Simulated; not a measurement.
## MgO (Periclase, Fm-3m): free strain along [010] against strain, fitted and tested on a withheld row

The database entry behind the starting cell differs from later determinations by our own check (about 0.1 % long), so it need not match the best structure at ambient conditions.

System: MgO (Periclase, Fm-3m), 1 O and 1 Mg in the cell. From the study “MgO (Periclase, Fm-3m): modes against uniaxial strain along [001]”.

Method: DFT LDA, scalar-relativistic, plane waves, PAW; PAW set soft_1. Settings shared by all rows: cutoff 420 eV. The PAW files were made for PBE; the program adapts parts of them to the functional of the run, but their partial waves stay those of PBE, an approximation that was not tested in this session. Only the zone centre was solved, so an instability at another wavevector cannot show here.

Stress is positive in compression; energies are extrapolated to zero smearing, and E0 is that at rest; the edges not held and the atoms are relaxed in each cell.

Results; the value marked ? is withheld:

| strain (%) | free strain along [010] (%) |
| --- | --- |
| -4 | 0.996 |
| -3 | 0.730 |
| -2 | ? |
| -1 | 0.231 |
| 0 | 0.000 |
| 1 | -0.226 |
| 2 | -0.439 |
| 3 | -0.643 |
| 4 | -0.839 |

Q: Choose a law, fit it, and give the withheld free strain along [010] (strain = -2 %).

**Law.** A free edge answers a strain in proportion at first, so a cubic holds the ratio and its change. In symbols, y = c0 + c1 x + c2 x² + c3 x³, both in %, with free strain along [010] in %.

**Fit.** Least squares on 8 rows gives c0 = -0.0016649, c1 = -0.22832, c2 = 0.0050085 and c3 = -6.4978e-5.

| strain (%) | computed | fit | computed − fit |
| --- | --- | --- | --- |
| -4 | 0.996 | 0.9959 | 0.0001 |
| -3 | 0.730 | 0.7301 | -0.0001 |
| -1 | 0.231 | 0.2317 | -0.0007 |
| 0 | 0.000 | -0.0017 | 0.0017 |
| 1 | -0.226 | -0.2250 | -0.0010 |
| 2 | -0.439 | -0.4388 | -0.0002 |
| 3 | -0.643 | -0.6433 | 0.0003 |
| 4 | -0.839 | -0.8390 | 0.0000 |

At zero strain the ratio is −c1 = 0.228, the Poisson ratio for this pair of directions.

**Prediction.** At strain = -2 % the law predicts 0.4755 %. The computed value is 0.475 %, within one unit of its last digit of the prediction. The row lies between fitted rows, so this is an interpolation. The miss is of the size of the rounding of the printed values.

Wall times in the study that this comes from, which may hold more runs than are used here (LDA, MgO, 2 atoms, cutoff 420 eV), all on 4 threads of Arm Neoverse V2, shared host:

| run | k-mesh | runs | wall time |
| --- | --- | --- | --- |
| cell relaxation | 10×10×10 | 1 | 1.9 s |
| cell relaxation | 12×12×12 | 9 | 0.71 to 3.6 s each |
| DFPT phonons | 12×12×12 | 9 | 3.5 to 14 s each |

[Hosts, paths, dates, database ids (printed as entryN), source tags and the programs' standing remarks are cut or masked in the printed files.]
